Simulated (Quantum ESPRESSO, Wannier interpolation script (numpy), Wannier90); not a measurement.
# Strain and the Hall conductivities of AlRu, part 2 of 2

Aim: follow the Hall conductivities of AlRu as the cell is strained.

Quantum ESPRESSO and Wannier90; PBE, plane waves, spinors with spin–orbit coupling; Wannier interpolation.

So far. Step 6 (Berry-phase sums): On the meshes from coarse to fine the spin Hall component z:xy at 300 K reads 102, 102 and 102 (hbar/e) S/cm. The last step changes it by under 1 %, so at the Fermi energy the sum has settled for this model. Step 7 (Self-consistent run, Quantum ESPRESSO): The run, held to time reversal, converged; its Fermi energy lies at 16.25 eV on this program's zero.

## (9) Berry-phase sums

Level of this step: Wannier interpolation of PBE plane-wave DFT on spinors with spin-orbit coupling, PseudoDojo norm-conserving fully relativistic potentials; rigid bands, intrinsic parts (Wannier interpolation script (numpy)).

The same sums are made on Wannier90's model.

The input, berry.in:

```
seed = w
model = wannier90
reduce_mesh = true
fermi_energy = 16.25478
temperature = 300
threads = 4
electrons = 11
meshes = 25 25 25  55 55 55  85 85 85
outer_window = 6.33 52.52
frozen_window = 6.33 19.25
l_leaves_out = 4  # p shells of the metals
broadening = 0.05
```

Command:

```
$ python berry.py berry.in
```

The program printed:

```text
Wannier interpolation of Berry-phase quantities

 bands 54, functions 26, k-points 125 (5 5 5), neighbours 6
 states in the outer window: 48 to 52; frozen: 12 to 14
 subspace: Omega_I = 23.0790 A^2 [...]; least singular value of the projections 1.60e-01; [...]; share on the trial orbitals 0.9767
 total spread 39.1177 A^2
   n      centre (A)                     spread (A^2)
   1    0.0000    0.0000    0.0000     1.5105
   2    0.0000    0.0000    0.0000     1.5105
   3    0.0000    0.0000    0.0000     1.5014
   4    0.0000    0.0000    0.0000     1.5014
   5    0.0000    0.0000    0.0000     1.5511
   6    0.0000    0.0000    0.0000     1.5511
[...]
sums are averaged over 32 operations of the point group (16 with time reversal)
 Fermi level of the model for 11 electrons at 300 K: 16.2368 eV (-18 meV from the typed one)
 model ready after 5 s

 anomalous Hall conductivity at the Fermi level (S/cm)
   mesh            T = 0: yz          zx          xy    |  T: yz          zx          xy       seconds   points summed
   25   25   25          0.0         0.0         0.0  |         0.0         0.0         0.0       5.5     15625
   55   55   55          0.0         0.0         0.0  |         0.0         0.0         0.0       5.5     15750
   85   85   85          0.0         0.0         0.0  |         0.0         0.0         0.0      17.0     50625
 mesh 25 25 25: spin Hall z:xy x:yz y:zx     194.1      81.2      75.7; orbital    1508.3     994.4     621.8; Nernst   0.000   0.000   0.000
 mesh 55 55 55: spin Hall z:xy x:yz y:zx     198.8      83.8      74.9; orbital    1491.7     962.7     590.5; Nernst   0.000   0.000   0.000
 mesh 85 85 85: spin Hall z:xy x:yz y:zx     196.6      80.4      70.9; orbital    1494.7     972.3     598.9; Nernst   0.000   0.000   0.000
 largest part removed by the averaging on the shifted mesh 25 25 25 (noise of model and mesh): ahc 0, shc 3, ohc 24

 at the Fermi level, T = 300 K: states below 11.001, density of states 1.570 /eV a cell
[...]
plasma energies xx yy zz (eV):    7.497    7.497    7.830
[...]
spin Hall conductivity ((hbar/e) S/cm); rows current, columns field
   x         0.0        0.0        0.0
             0.0        0.0       80.4
             0.0      -70.9        0.0
   y         0.0        0.0      -80.4
             0.0        0.0        0.0
            70.9        0.0        0.0
   z         0.0      196.6        0.0
          -196.6        0.0        0.0
             0.0        0.0        0.0
 orbital (atom-centred) Hall conductivity ((hbar/e) S/cm); rows current, columns field
   x         0.0        0.0        0.0
             0.0        0.0      972.3
             0.0     -598.9        0.0
   y         0.0        0.0     -972.3
             0.0        0.0        0.0
           598.9        0.0        0.0
   z         0.0     1494.7        0.0
         -1494.7        0.0        0.0
             0.0        0.0        0.0
[...]
done after 33 s
```

The job ended after 33 s (4 threads of Arm Neoverse V1, shared host; peak memory 0.4 GiB; 2.1 min of CPU time).

The model follows the run's bands within 1.5 eV of the Fermi energy to 11 meV r.m.s. and 70 meV at worst, inside the 50 and 400 meV that were set as limits.

On the meshes from coarse to fine the spin Hall component z:xy at 300 K reads 194, 199 and 197 (hbar/e) S/cm. The last step changes it by about 1 %, so at the Fermi energy the sum has settled for this model.

## (10) The other members

The remaining members follow the same steps, on meshes that follow the cell. Their meshes and the values on the three meshes of the zone sum are listed; a run whose values don't stand shows the reason.

| run | SCF mesh | Wannier mesh | finest sum | spin Hall value on the three meshes |
| --- | --- | --- | --- | --- |
| axial strain -0.020 | 7×7×7 | 5×5×5 | 85×85×85 | 158, 172, 173 |
| axial strain +0.020 | 7×7×7 | 5×5×5 | 85×85×85 | 105, 110, 112 |
| axial strain +0.040 | 7×7×7 | 5×5×5 | 85×85×85 | 81, 73, 74 |

## (11) Side by side

| run | spin Hall conductivity ((hbar/e) S/cm) | miss along the path near the Fermi energy, r.m.s. (eV) |
| --- | --- | --- |
| unstrained | 102 | 0.0073 |
| axial strain -0.040 | 197 | 0.0113 |
| axial strain -0.020 | 173 | 0.0073 |
| axial strain +0.020 | 112 | 0.0067 |
| axial strain +0.040 | 74 | 0.0138 |

The runs together, line z:xy. Spin Hall conductivity, z:xy against shift of the Fermi energy, zero at the neutral filling; values in (hbar/e) S/cm:

```csv
shift of the Fermi energy (eV),unstrained,axial strain -0.040,axial strain -0.020,axial strain +0.020,axial strain +0.040
-1.4,-1002,-731,-802,-900,-680
-1.2,-843,-315,-599,-938,-815
-1.0,-339,-18.8,-132,-428,-415
-0.8,-173,84.7,-64.6,-232,-313
-0.6,-126,60.4,-31.9,-191,-276
-0.4,126,207,195,73.5,37.6
-0.2,132,233,200,103,93.4
0.0,102,197,173,111,73.7
0.2,62.1,137,103,32.7,3.5
0.4,18.4,56.2,36.2,5.7,-12
0.6,1.90,35.9,17.8,-9.30,-23.3
0.8,-8.5,29.2,8.6,-20.1,-33.4
1.0,-11.2,32.5,8.5,-25.4,-41.2
1.2,-5.30,55.4,21.2,-23.6,-39.1
1.4,19.5,78.5,57.6,1.10,60.8
```

The three components z:xy, x:yz and y:zx, in (ħ/e) S/cm:

| run | z:xy | x:yz | y:zx |
| --- | --- | --- | --- |
| unstrained | 102 | 102 | 102 |
| axial strain -0.040 | 197 | 80 | 71 |
| axial strain -0.020 | 173 | 105 | 108 |
| axial strain +0.020 | 112 | 160 | 150 |
| axial strain +0.040 | 74 | 172 | 186 |

## (12) A law for the trend

If no state crosses the Fermi energy abruptly, the value should move smoothly with the strain ε, and a parabola σ = c0 + c1 ε + c2 ε² should hold the slope and its change. Runs flagged as in doubt, or whose last mesh step exceeds 10 %, are not used. The run “axial strain +0.020” is left out of the fit.

```
     ε  computed ((hbar/e) S/cm)  fit  residual
-0.040                       197  204        -7
-0.020                       173  154        19
 0.000                       102  116       -14
 0.040                        74   72         2
```

Least squares gives c0 = 115.9, c1 = -1653 and c2 = 13690 (hbar/e) S/cm, with an r.m.s. residual of 12. At ε = 0.020 the fit gives (115.9) + (-1653) × (0.020) + (13690) × (0.020)² = 88, and the run left out has 112.

## (13) Outcome

```json
{
 "spin Hall conductivity z:xy, unstrained": "102 (hbar/e) S/cm",
 "spin Hall conductivity z:xy, axial strain -0.040": "197 (hbar/e) S/cm",
 "spin Hall conductivity z:xy, axial strain -0.020": "173 (hbar/e) S/cm",
 "spin Hall conductivity z:xy, axial strain +0.020": "112 (hbar/e) S/cm",
 "spin Hall conductivity z:xy, axial strain +0.040": "74 (hbar/e) S/cm"
}
```

What this shows: The component that moves most, z:xy, spans 74 to 197 (ħ/e) S/cm over the 5 runs whose values stand. Atoms moved with the cell and were not relaxed. The residuals aren't small against the spread, which can be noise of the meshes and models or real steps; the runs don't tell which. The fit misses the run left out by 24 (hbar/e) S/cm, against a spread of 123 over the series. All runs share the errors of the recipe, which such a test can't show. Axial strain changes the main axis by the stated share at fixed volume. Only the intrinsic part is computed; wherever there are carriers, scattering adds side-jump and skew parts of either sign.

[Logs and program files are shortened in this print: banners, set-up blocks, solver, clock and traceback lines can be left out without a mark of their own.]

[Logs are printed without paths, hosts, clocks, repeated set-up lines and the standing remarks that a program may print on its own settings, such as how far it seeks lower states.]

[Hosts, paths, dates, database ids (printed as entryN), source tags and the programs' standing remarks are cut or masked in the printed files.]

[Where a cell is said to come from a database of computed structures, the database is the Materials Project.]

[Lattice constants of own cells that a recipe calls measured were typed without a cited source.]

[This study's Quantum ESPRESSO runs used version 7.5.]
